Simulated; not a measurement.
# BN: converging an optical spectrum

Numerical settings are varied one series at a time, to find where the response of BN stops changing and what that costs.

Main program and level: unnamed code; DFT, PBE, plane-wave PAW, default files, scalar-relativistic, independent-particle optical response without local fields.

The database entry behind the starting cell has ideal inner coordinates that were not refined, so it need not match the best structure at ambient conditions.

### 1. Starting point

Symmetry: P6_3mc, No. 186, hexagonal system. The conventional cell has a = 2.536 Å, b = 2.536 Å, c = 4.199 Å, α = 90.00°, β = 90.00°, γ = 120.00°. Nearest to N lie 4 B at 1.56 to 1.57 Å. Nearest to B lie 4 N at 1.56 to 1.57 Å. Farther neighbours and most contacts between anions are not listed.

### 2. Ground state and bands

First the ground state: is it a metal or has it a gap?

The input, input.yaml:

```yaml
crystal:
  lattice:
    - [2.536, 0.0, 0.0]
    - [-1.268, 2.196240424, 0.0]
    - [0.0, 0.0, 4.199]
  atoms:
    - { symbol: "N", position: [0.3333333333, 0.6666666667, 0.875] }
    - { symbol: "N", position: [0.6666666667, 0.3333333333, 0.375] }
    - { symbol: B, position: [0.3333333333, 0.6666666667, 0.5] }
    - { symbol: B, position: [0.6666666667, 0.3333333333, 0.0] }
kpoints:
  mp_grid: { grid: [10, 10, 5] }
  band_path:
    path:
      - [[0.0, 0.0, 0.0], [0.5, 0.0, 0.0], [0.33333333, 0.33333333, 0.0], [0.0, 0.0, 0.0], [0.0, 0.0, 0.5], [0.5, 0.0, 0.5], [0.33333333, 0.33333333, 0.5], [0.0, 0.0, 0.5]]
      - [[0.5, 0.0, 0.5], [0.5, 0.0, 0.0]]
      - [[0.33333333, 0.33333333, 0.0], [0.33333333, 0.33333333, 0.5]]
    npoints: 5
scf:
  occupations: { method: fermi_dirac, width: 0.05 }
  n_extra_bands: 8
hamiltonian:
  xc: pbe
  pseudopotentials: { kind: paw }
output:
  forces: true
  stress: true
  populations: true
  write_bands: true
```

Run with:

```bash
$ dft run input.yaml --threads 4 --pin off --max-ram 8192MiB --backend cpu --events-out ev --progress --plain --runs-dir out
```

The log of the run:

```text
[...]
Crystal: 4 atoms, lattice volume = 23.387 Å³
Basis set: ecut = 420 eV, 465 PW (Γ), exchange–correlation on 36×36×60 points (8 copies of the dense FFT grid, shifted against one another)
Bands: 16, of which v1, the nominal top of the filled ones, is band 8 counted from 1 (7 counted from 0)
[...]
Space group: P63mc (ITA 186), of the structure as read, at distance tolerance 2.9e-5 Å
k-points: 42 of 500 (time reversal used)
[...]
preconditioner: auto → none  [insulator: Δε(μ)=5.397 eV  Ē_g=20.199 eV  σ=0.050 eV  W_gap=1.00  n_scr=2 (ndim 8)  ℏωp=30.7 eV  f_vac=0.000  D(μ)=0.00/eV (n_scr^D=0)  ε∞_Penn≈3.3]
[...]
SCF 1 converged in 6 iterations: F = -1084.470725 eV  dr2 = 3.20e-11
[...]
SCF converged after 6 iterations
Free energy (F): -1084.470725 eV
[...]
Fermi energy:    14.175199 eV
[...]
```

It took 0.63 s on 4 threads of Arm Neoverse V2, shared host; peak memory 0.29 GiB.

There is a gap, 5.22 eV on the path, so no carriers' term is needed. The cell is left with a pressure of 8.0 GPa and forces up to 0.06 eV/Å, as it stands unrelaxed at this level.

### 3. Spectrum

With the density converged, the vertical transitions are summed over the zone.

input.yaml, the sections that differ from step 2:

```yaml
kpoints:
  mp_grid: { grid: [10, 10, 5] }
scf:
  occupations: { method: fixed }
output:
  optics:
    e_range: [0, 15]
    de: 0.05
    sigma: 0.15
    nscf_kmesh: { grid: [15, 15, 8] }
    bands: { spectra_wanted_up_to: 15 }
# crystal, hamiltonian: as in step 2
```

The log of the run:

```text
[...]
Crystal: 4 atoms, lattice volume = 23.387 Å³
Basis set: ecut = 420 eV, 465 PW (Γ)
Bands: 12, of which v1, the nominal top of the filled ones, is band 8 counted from 1 (7 counted from 0)
[...]
k-points: 42 of 500 (time reversal used)
[...]
SCF 1 converged in 7 iterations: F = -1084.470713 eV  dr2 = 8.34e-13
[...]
SCF converged after 7 iterations
Free energy (F): -1084.470713 eV
[...]
Fermi energy:    11.493935 eV
[...]
(head of the table of spectra)
# eps_inf(xx yy zz) = 4.651588 4.651588 4.820438
# eps_inf_bands = all
# eps_inf_summed_bands(xx yy zz) = 4.564092 4.564092 4.737906
# eps_inf_completed(xx yy zz) = 4.651588 4.651588 4.820438
# k_sum = mesh_cells
# eps2_relative_error = 0.0011
# eps_inf_relative_error = 0.0052
# f_sum_n_eff(xx yy zz) = 11.982007 11.982007 12.106730 of n_electrons = 16.000000
# f_sum_n_eff_momentum_only(xx yy zz) = 13.120124 13.120124 13.184665
# n_bands = 20
# n_bands_set_by = photon_energy
# valid_up_to_ev = 23.281052
# evaluated_top_ev = 46.100000
# all_electron_strengths = true
# band_completion = completed
# lanczos_steps = 5
# wanted_up_to_ev = 15.000000
# change_inside_cells = 0.0002 (estimated)
```

It took 7.6 s on 4 threads; peak memory 0.61 GiB; 28 s of CPU time.

The Im ε by photon energy; read off at these points:

```
photon energy (eV)  E ∥ x or y  E ∥ z
              8.00           0      0
              8.50      0.0848  0.420
              9.00       0.615   2.62
              9.50        1.64   5.42
             10.00        4.10   10.4
             10.50        10.9   14.0
             10.70        17.0   15.4
             10.80        18.0   15.3
             11.00        15.9   14.6
             11.50        12.9   9.95
             12.00        12.9   8.59
             12.50        9.36   7.56
             13.00        7.78   8.31
             13.50        8.16   9.87
             14.00        8.14   8.22
             14.50        7.21   6.22
             15.00        5.80   5.23
```

The Im ε (E ∥ x or y) has its highest peak at 10.8 eV. 

### 4. K-mesh of the sum at mesh points

A plain sum over mesh points converges slowly, because sharp features of the joint density of states are sampled at few places.

Changes to input.yaml since step 3:

```diff
@@ -22,3 +22,4 @@
     sigma: 0.15
-    nscf_kmesh: { grid: [15, 15, 8] }
+    nscf_kmesh: { grid: [6, 6, 3] }
+    kdotp_interpolation: "off"
     bands: { spectra_wanted_up_to: 15 }
```

The other runs of the series differ from it in this setting alone.

```
k-mesh of the sum at mesh points  electronic dielectric constant ε∞, mean over x, y and z (by symmetry where fewer were run)  against the last (%)  curve against the last (%)   time  memory (GiB)
                           6×6×3                                                                                       4.778                 +1.48                        41.6  1.1 s          0.26
                           8×8×4                                                                                       4.715                 +0.15                        25.0  1.3 s          0.27
                         11×11×6                                                                                       4.708                 +0.01                        16.2  1.7 s          0.28
                         15×15×8                                                                                       4.708                 +0.00                        11.8  2.6 s          0.33
                        20×20×10                                                                                       4.708                 +0.00                         7.8  4.1 s           0.4
                        27×27×14                                                                                       4.708                 +0.00                         0.0  8.2 s          0.59
```

The curve's departure is the area between Im ε of a run and of the last, over the area under the last, as far as both reach. Times are for 4 threads of Arm Neoverse V2, shared host.

The Im ε, E ∥ x or y has structure finer than the step of the table below, so its rows give means over 0.25 eV, whole bins alone (the curve runs from 0 to 15 eV). Peaks (eV: height): 6×6×3 10.700: 36.5, 11.450: 18.8, 13.750: 15.0; 15×15×8 10.650: 15.9, 11.250: 18.2; 27×27×14 10.850: 18.6.

The runs together, line E ∥ x or y. Im ε, E ∥ x or y against photon energy; means over each step:

```
photon energy (eV)   6×6×3  15×15×8  27×27×14
              8.00  2.8e-4   4.6e-5    3.9e-5
              8.25  0.0212  0.00699   0.00567
              8.50   0.405    0.113     0.101
              8.75   0.683    0.332     0.372
              9.00  0.0606    0.632     0.618
              9.25   0.966     1.01     0.974
              9.50    3.83     1.59      1.68
              9.75    3.21     2.89      2.47
             10.00    2.77     3.55      4.38
             10.25    6.40     8.25      7.74
             10.50    21.1     13.1      11.5
             10.75    32.9     15.0      17.2
             11.00    10.6     13.3      15.7
             11.25    7.73     17.0      13.4
             11.50    17.1     14.3      13.1
             11.75    12.3     12.5      13.6
             12.00    10.5     11.2      13.1
             12.25    4.09     11.6      10.8
             12.50    5.77     10.6      9.34
             12.75    4.82     8.24      8.62
             13.00    5.33     7.71      7.88
             13.25    5.75     7.41      7.47
             13.50    6.67     7.46      7.93
             13.75    13.3     8.19      9.04
             14.00    7.99     8.59      8.27
             14.25    4.73     7.67      7.49
             14.50    4.66     8.43      7.08
             14.75    6.34     6.56      6.24
```

From 8×8×4 on, the result stays within 1 % of the last run, at 15 % of its time. The curve still moves by 8 % between the last two runs.

### 5. K-mesh with k·p interpolation

Interpolation inside the mesh's cells should converge on much coarser meshes.

Changes to input.yaml since step 4:

```diff
@@ -23,3 +23,2 @@
     nscf_kmesh: { grid: [6, 6, 3] }
-    kdotp_interpolation: "off"
     bands: { spectra_wanted_up_to: 15 }
```

The other runs of the series differ from it in this setting alone.

```
k-mesh with k·p interpolation  electronic dielectric constant ε∞, mean over x, y and z (by symmetry where fewer were run)  against the last (%)  main peak (eV)  curve against the last (%)   time  memory (GiB)
                        6×6×3                                                                                       4.708                 +0.01           10.80                         0.1  2.9 s          0.37
                        9×9×4                                                                                       4.708                 -0.01           10.80                         0.0  6.3 s          0.43
                      12×12×6                                                                                       4.707                 -0.02           10.80                         0.0   14 s          0.51
                      15×15×8                                                                                       4.708                 -0.01           10.80                         0.0  7.6 s          0.61
                     21×21×11                                                                                       4.708                 +0.00           10.80                         0.0   16 s          0.88
```

Times are for 4 threads of Arm Neoverse V2, shared host.

The runs together, line E ∥ x or y. Im ε, E ∥ x or y against photon energy; read off at these points:

```
photon energy (eV)   6×6×3  12×12×6 = 21×21×11
              8.00       0                   0
              8.50  0.0849              0.0848
              9.00   0.616               0.614
              9.50    1.64                1.64
             10.00    4.11                4.10
             10.50    10.9                10.9
             10.80    18.0                18.0
             11.00    15.9                15.9
             11.50    12.9                12.9
             12.00    12.9                12.9
             12.50    9.34                9.36
             13.00    7.80                7.78
             13.50    8.16                8.16
             14.00    8.13                8.14
             14.50    7.21                7.21
             15.00    5.80                5.81
```

Even the cheapest run, 6×6×3, lies within 1 % of the last. The whole curve is within 5 % from 6×6×3 on.

### 6. Number of bands

Each empty band adds transitions at higher energy and a little to the static response.

Changes to input.yaml since step 5:

```diff
@@ -22,3 +22,3 @@
     sigma: 0.15
-    nscf_kmesh: { grid: [6, 6, 3] }
-    bands: { spectra_wanted_up_to: 15 }
+    nscf_kmesh: { grid: [15, 15, 8] }
+    bands: { spectra_wanted_up_to: 6 }
```

The other runs of the series differ from it in this setting alone.

```
number of bands  ε∞ from the summed bands alone  against the last (%)   time  memory (GiB)
       13 bands                           4.152                -11.55  6.1 s          0.49
       16 bands                           4.448                 -5.24  6.4 s          0.55
       20 bands                           4.622                 -1.54  7.6 s          0.61
       28 bands                            4.68                 -0.30  9.7 s          0.68
       37 bands                           4.694                 +0.00   13 s          0.75
```

Times are for 4 threads of Arm Neoverse V2, shared host.

The runs together, line E ∥ x or y. Table of Im ε, E ∥ x or y by photon energy; read off at these points:

```
photon energy (eV)  13 bands  20 bands = 37 bands
              8.00         0                    0
              8.25   0.00291              0.00292
              8.50    0.0845               0.0848
              8.75     0.379                0.380
              9.00     0.614                0.615
              9.25     0.962                0.963
              9.50      1.64                 1.64
              9.75      2.52                 2.52
             10.00      4.10                 4.10
             10.25      8.01                 8.01
```

From 28 bands on, the result stays within 1 % of the last run, at 77 % of its time. With the program's estimate for the higher bands added, the runs give 4.708 to 4.710, so the estimate removes most of this error.

### 7. Basis size

The basis has to describe filled and empty states alike.

Changes to input.yaml since step 6:

```diff
@@ -17,2 +17,4 @@
   pseudopotentials: { kind: paw }
+basis:
+  ecutwfc: 230.0
 output:
@@ -23,2 +25,2 @@
     nscf_kmesh: { grid: [15, 15, 8] }
-    bands: { spectra_wanted_up_to: 6 }
+    bands: { spectra_wanted_up_to: 15 }
```

The other runs of the series differ from it in this setting alone.

```
basis size  electronic dielectric constant ε∞, mean over x, y and z (by symmetry where fewer were run)  against the last (%)  main peak (eV)  curve against the last (%)   time  memory (GiB)
    230 eV                                                                                       4.733                 +0.54           10.78                         4.6    6 s          0.59
    290 eV                                                                                       4.707                 -0.03           10.81                         0.7  6.4 s           0.6
    360 eV                                                                                        4.71                 +0.03           10.80                         0.2    7 s          0.61
    420 eV                                                                                       4.708                 -0.01           10.80                         0.0  7.6 s          0.61
    520 eV                                                                                       4.709                 +0.00           10.80                         0.0  8.7 s          0.64
    670 eV                                                                                       4.708                 +0.00           10.80                         0.0   10 s          0.66
```

Times are for 4 threads of Arm Neoverse V2, shared host.

Even the cheapest run, 230 eV, lies within 1 % of the last. The whole curve is within 5 % from 230 eV on.

### 8. K-mesh of the static perturbation run

This series holds local fields and the functional's kernel, unlike the sums above. Perturbation theory needs no empty bands, but the field response converges with the mesh more slowly than the energy.

input.yaml, the sections that differ from step 7:

```yaml
kpoints:
  mp_grid: { grid: [6, 6, 3] }
dielectric:
  field_mesh: kpoints
# crystal, scf, hamiltonian: as in step 7
# basis: removed
# output: removed
```

The other runs of the series differ from it in this setting alone.

```
k-mesh of the static perturbation run  electronic dielectric constant ε∞, mean over x, y and z (by symmetry where fewer were run)  against the last (%)   time  memory (GiB)
                                6×6×3                                                                                       4.562                 -0.89  1.1 s          0.29
                                7×7×4                                                                                       4.591                 -0.27  1.6 s          0.31
                              10×10×5                                                                                       4.602                 -0.03  3.5 s          0.38
                              14×14×7                                                                                       4.604                 +0.00  8.8 s          0.59
```

Times are for 4 threads of Arm Neoverse V2, shared host.

Even the cheapest run, 6×6×3, lies within 1 % of the last.

### 9. Outcome

```
k-mesh of the sum at mesh points      : 8×8×4 (4.715, 1.3 s)
k-mesh with k·p interpolation         : 6×6×3 (4.708, 2.9 s)
number of bands                       : 28 bands (4.680, 9.7 s)
basis size                            : 230 eV (4.733, 6 s)
k-mesh of the static perturbation run : 6×6×3 (4.562, 1.1 s)
```

**Reading.** Settings that hold the static response within 1 %: number of bands (summed bands alone): 28 bands; k-mesh of the sum at mesh points: 8×8×4; k-mesh of the static perturbation run: 6×6×3; basis size: 230 eV; k-mesh with k·p interpolation: 6×6×3. The static response is most sensitive to the number of bands (summed bands alone), where the cheapest run is off by 11.5 %. For the whole curve within 5 %: k-mesh with k·p interpolation: 6×6×3; basis size: 230 eV. Converging each setting alone doesn't prove that they hold together. Convergence concerns the numerics only. In the base spectrum excitons and phonon-assisted transitions are missing, and so are local fields; PBE gaps are as a rule too small, which pulls the onset down and ε∞ up. In the base run ε includes the program's bounded estimate of what the bands above those summed add.

[Logs are printed without paths, hosts, clocks, repeated set-up lines and the standing remarks that a program may print on its own settings, such as how far it seeks lower states.]

[Hosts, paths, dates, database ids (printed as entryN), source tags and the programs' standing remarks are cut or masked in the printed files.]
